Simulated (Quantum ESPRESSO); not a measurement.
**Dielectric function and optical constants of MgTe**

Aim: the dielectric function of MgTe, and the optical constants that follow from it.

Program: Quantum ESPRESSO 7.5. Level of theory: DFT, PBE, plane waves with norm-conserving potentials (PseudoDojo), scalar-relativistic, independent-particle optical response without local fields and without the non-local commutator. Results are calculated unless marked as measured.

Report form: the programs' logs are mostly left out.

**1. The structure**

Symmetry: F-43m, No. 216, cubic system. Conventional cell: a = 6.464 Å, b = 6.464 Å, c = 6.464 Å, α = 90.00°, β = 90.00°, γ = 90.00°. Te has 4 Mg at 2.80 Å nearest. Nearest to Mg lie 4 Te at 2.80 Å. Farther neighbours and most contacts between anions are not listed.

**2. Ground state**

The self-consistent density comes first; it also tells whether there is a gap, which decides the occupations and the need for a Drude term.

This step: DFT, PBE, plane waves with norm-conserving potentials (PseudoDojo), scalar-relativistic, ground state (Quantum ESPRESSO 7.5).

Contents of scf.in:

```
&control
  calculation = 'scf'
  prefix = 'x'
  outdir = './tmp'
  pseudo_dir = './'
  verbosity = 'high'
/
&system
  ibrav = 0
  nat = 2
  ntyp = 2
  ecutwfc = 90
  occupations = 'smearing'
  smearing = 'fd'
  degauss = 0.003675
  nbnd = 17
/
&electrons
  conv_thr = 1e-09
  electron_maxstep = 100
/
ATOMIC_SPECIES
  Te 1.0 Te.upf
  Mg 1.0 Mg.upf
CELL_PARAMETERS angstrom
  0.000000000000 3.231998823900 3.231998823900
  3.231998823900 0.000000000000 3.231998823900
  3.231998823900 3.231998823900 0.000000000000
ATOMIC_POSITIONS crystal
  Te 0.250000000000 0.250000000000 0.250000000000
  Mg 0.000000000000 0.000000000000 0.000000000000
K_POINTS automatic
  6 6 6 0 0 0
```

The run is started by

```console
$ mpirun -n 4 pw.x -nk 4 -in scf.in
```

Run time: 8.1 s. Hardware: 4 MPI ranks of Arm Neoverse V2, shared host; peak memory 0.1 GiB; 32 s of CPU time.

Numbers from this step:

```
total energy           : -328.6 Ry
gap on the k-mesh      : 2.407 eV
direct gap on the mesh : 2.407 eV
```

There is a gap, 2.41 eV on this mesh (points off the mesh can give less), so no carriers' term is needed.

**3. Ground state with the final occupations**

The ground state once more, with the occupations that the first run showed to fit.

scf.in, as its differences from that of step 2:

```diff
@@ -12,6 +12,3 @@
   ecutwfc = 90
-  occupations = 'smearing'
-  smearing = 'fd'
-  degauss = 0.003675
-  nbnd = 17
+  occupations = 'fixed'
 /
```

The run is started by

```console
$ mpirun -n 4 pw.x -nk 4 -in scf.in
```

Run time: 6.7 s. Hardware: 4 MPI ranks; peak memory 0.1 GiB; 26 s of CPU time.

**4. Bands on the whole mesh, 9×9×9**

At the fixed density, many empty bands are solved on the mesh of the response, since the spectrum sums over them.

This step: DFT, PBE, plane waves with norm-conserving potentials (PseudoDojo), scalar-relativistic, bands at fixed density (Quantum ESPRESSO 7.5).

nscf.in, as its differences from scf.in of step 3:

```diff
@@ -1,3 +1,3 @@
 &control
-  calculation = 'scf'
+  calculation = 'nscf'
   prefix = 'x'
@@ -5,3 +5,2 @@
   pseudo_dir = './'
-  verbosity = 'high'
 /
@@ -13,2 +12,5 @@
   occupations = 'fixed'
+  nbnd = 40
+  nosym = .true.
+  noinv = .true.
 /
@@ -17,2 +19,3 @@
   electron_maxstep = 100
+  diago_full_acc = .true.
 /
@@ -29,2 +32,2 @@
 K_POINTS automatic
-  6 6 6 0 0 0
+  9 9 9 0 0 0
```

The run is started by

```console
$ mpirun -n 4 pw.x -nk 4 -in nscf.in
```

It took 11 min on 4 MPI ranks; peak memory 0.08 GiB; 44 min of CPU time.

**5. Dielectric function**

With the density converged, the vertical transitions are summed over the zone.

This step: DFT, PBE, plane waves with norm-conserving potentials (PseudoDojo), scalar-relativistic, independent-particle optical response without local fields and without the non-local commutator (Quantum ESPRESSO 7.5).

Contents of epsilon.in:

```
&inputpp
  prefix = 'x'
  outdir = './tmp'
  calculation = 'eps'
/
&energy_grid
  smeartype = 'gauss'
  intersmear = 0.2
  wmin = 0.0
  wmax = 22
  nw = 500
/
```

The run is started by

```console
$ mpirun -n 4 epsilon.x -nk 4 -in epsilon.in
```

It took 2.6 s on 4 MPI ranks; peak memory 0.06 GiB.

Numbers from this step:

* electronic dielectric constant ε∞, mean over x, y and z (by symmetry where fewer were run): 5.435
* main peak of Im epsilon, first axis: 4.647 eV
* centre of weight of the strongest loss peak in the window: 13.18 eV

The Im ε, any direction has structure finer than the step of the table below, so its rows give means over 0.5 eV, whole bins alone (the curve runs from 0 to 22 eV). Peaks (eV: height): 3.66: 5.89, 4.63: 14.2, 6.04: 7.99.

Values under the direct gap are tails of Lorentzian lines. Table of Im ε, any direction by photon energy; means over each step:

```
photon energy (eV)  Im ε, any direction
               0.5               0.0200
               1.0               0.0441
               1.5               0.0796
               2.0                0.170
               2.5                0.506
               3.0                 1.33
               3.5                 3.46
               4.0                 7.14
               4.5                 11.8
               5.0                 10.4
               5.5                 7.76
               6.0                 6.91
               6.5                 6.14
               7.0                 3.74
               7.5                 2.85
               8.0                 2.05
               8.5                 1.72
               9.0                 1.21
               9.5                0.909
              10.0                0.717
              10.5                0.596
              11.0                0.417
              11.5                0.314
              12.0                0.360
              12.5                0.335
              13.0                0.307
              13.5                0.275
              14.0                0.265
              14.5                0.257
              15.0                0.214
              15.5                0.171
              16.0                0.162
              16.5                0.140
              17.0                0.107
              17.5                0.119
              18.0                0.103
              18.5               0.0873
              19.0               0.0678
              19.5               0.0838
              20.0               0.0715
              20.5               0.0602
              21.0               0.0441
              21.5               0.0450
```

Table of Re ε, any direction by photon energy:

```
photon energy (eV)  Re ε, any direction
                 0                 5.44
                 1                 5.64
                 2                 6.47
                 3                 8.49
                 4                 13.4
                 5                0.788
                 6                0.181
                 7                -2.66
                 8                -2.34
                 9                -1.54
                10               -0.864
                11               -0.522
                12              -0.0949
                13               0.0232
                14                0.178
                15                0.207
                16                0.319
                17                0.456
                18                0.484
                19                0.561
                20                0.585
                21                0.630
                22                0.679
```

The reflectivity at normal incidence, any direction has structure finer than the step of the table below, so its rows give means over 0.5 eV, whole bins alone (the curve runs from 0 to 22 eV). Peaks (eV: height): 5.29: 44.7, 6.83: 55.1, 7.36: 52.4, 7.98: 58.6, 8.51: 54.7, 9.17: 54.6, 10.63: 54.4.

Table of reflectivity at normal incidence, any direction by photon energy; means over each step:

```
photon energy (eV)  reflectivity at normal incidence, any direction (%)
               0.5                                                 16.1
               1.0                                                 16.6
               1.5                                                 17.5
               2.0                                                 19.1
               2.5                                                 21.0
               3.0                                                 24.1
               3.5                                                 28.9
               4.0                                                 34.3
               4.5                                                 39.7
               5.0                                                 41.6
               5.5                                                 40.6
               6.0                                                 38.5
               6.5                                                 46.1
               7.0                                                 49.5
               7.5                                                 48.1
               8.0                                                 51.6
               8.5                                                 48.8
               9.0                                                 52.6
               9.5                                                 51.0
              10.0                                                 49.7
              10.5                                                 49.7
              11.0                                                 50.7
              11.5                                                 45.1
              12.0                                                 31.5
              12.5                                                 25.6
              13.0                                                 22.6
              13.5                                                 18.0
              14.0                                                 14.8
              14.5                                                 10.9
              15.0                                                 11.9
              15.5                                                 8.35
              16.0                                                 7.22
              16.5                                                 5.86
              17.0                                                 4.18
              17.5                                                 3.94
              18.0                                                 3.19
              18.5                                                 2.86
              19.0                                                 2.18
              19.5                                                 1.95
              20.0                                                 1.78
              20.5                                                 1.62
              21.0                                                 1.34
              21.5                                                 1.18
```

The loss function −Im 1/ε at q → 0, any direction has structure finer than the step of the table below, so its rows give means over 1 eV, whole bins alone (the curve runs from 0 to 22 eV). Peaks (eV: height): 12.5: 3.47, 13.1: 3.47, 13.5: 3.49, 14.2: 3.07, 14.9: 2.60.

Values under the direct gap are tails of Lorentzian lines. Table of loss function −Im 1/ε at q → 0, any direction by energy loss; means over each step:

energy loss (eV), loss function −Im 1/ε at q → 0, any direction and a bar:
```
        1       0.00 
        2       0.01 
        3       0.02 
        4       0.05 
        5       0.10 #
        6       0.14 #
        7       0.17 ##
        8       0.25 ##
        9       0.34 ###
       10       0.56 #####
       11       0.99 ##########
       12       2.61 #########################
       13       3.11 ##############################
       14       2.62 #########################
       15       2.01 ###################
       16       1.13 ###########
       17       0.62 ######
       18       0.41 ####
       19       0.25 ##
       20       0.21 ##
       21       0.12 #
```

Table of refractive index n and extinction k by photon energy:

```
photon energy (eV)      n        k
                 0   2.33        0
                 1   2.37  0.00919
                 2   2.54   0.0302
                 3   2.93    0.358
                 4   3.76    0.847
                 5   2.32     2.15
                 6   1.98     1.93
                 7  0.926     1.88
                 8  0.515     1.61
                 9  0.470     1.33
                10  0.360    0.997
                11  0.280    0.775
                12  0.378    0.488
                13  0.398    0.368
                14  0.508    0.283
                15  0.495    0.196
                16  0.583    0.145
                17  0.679   0.0724
                18  0.700   0.0793
                19  0.750   0.0461
                20  0.766   0.0412
                21  0.794   0.0276
                22  0.825   0.0227
```

Optical constants at common wavelengths, from n + ik = √ε:

```
wavelength (nm)     n      k  R (%)     1/α
           1550  2.36  0.007   16.4   17 µm
           1064  2.39  0.011   16.8  7.6 µm
            633  2.53  0.028   18.8  1.8 µm
            450  2.82  0.095   22.7  375 nm
            308  3.81  0.980   36.8   25 nm
            248  2.32  2.148   40.7  9.2 nm
            193  1.40  2.137   45.7  7.2 nm
```

Below the direct gap, k and the depth come from the tails of the Lorentzian lines, not from transitions.

Rows near the edge hang on the gap, which this functional as a rule makes too small, and phonon-assisted absorption is left out.

**6. What came out**

```
electronic dielectric constant ε∞, mean over x, y and z (by symmetry where fewer were run) (independent particles) : 5.44
main peak of Im epsilon, first axis                                                                                : 4.65 eV
centre of weight of the strongest loss peak in the window, first axis                                              : 13.2 eV
```

At this level (PBE, independent particles) MgTe has ε∞ = 5.44 and n = 2.36 at 1550 nm, and Im ε peaks at 4.6 eV. Distinct maxima of Im ε, read by a parabola through the highest points, lie at 4.15 eV (12), 4.65 eV (14), 5.59 eV (8.4) and 6.04 eV (8.0). Excitons and phonon-assisted transitions are missing, and so are local fields; PBE gaps are as a rule too small, which pulls the onset down and ε∞ up. Spin-orbit coupling is left out although heavy atoms are present. epsilon.x leaves out the commutator of the non-local potential, so its intensities are off, as a rule too high. The sum runs over mesh points, so small or evenly spaced maxima can still be ripples of the mesh.

[Machine, clock, banner and «Message from routine» lines are left out of the logs.]

[Logs are printed without paths, hosts, clocks, repeated set-up lines and the standing remarks that a program may print on its own settings, such as how far it seeks lower states.]

[Hosts, paths, dates, database ids (printed as entryN), source tags and the programs' standing remarks are cut or masked in the printed files.]
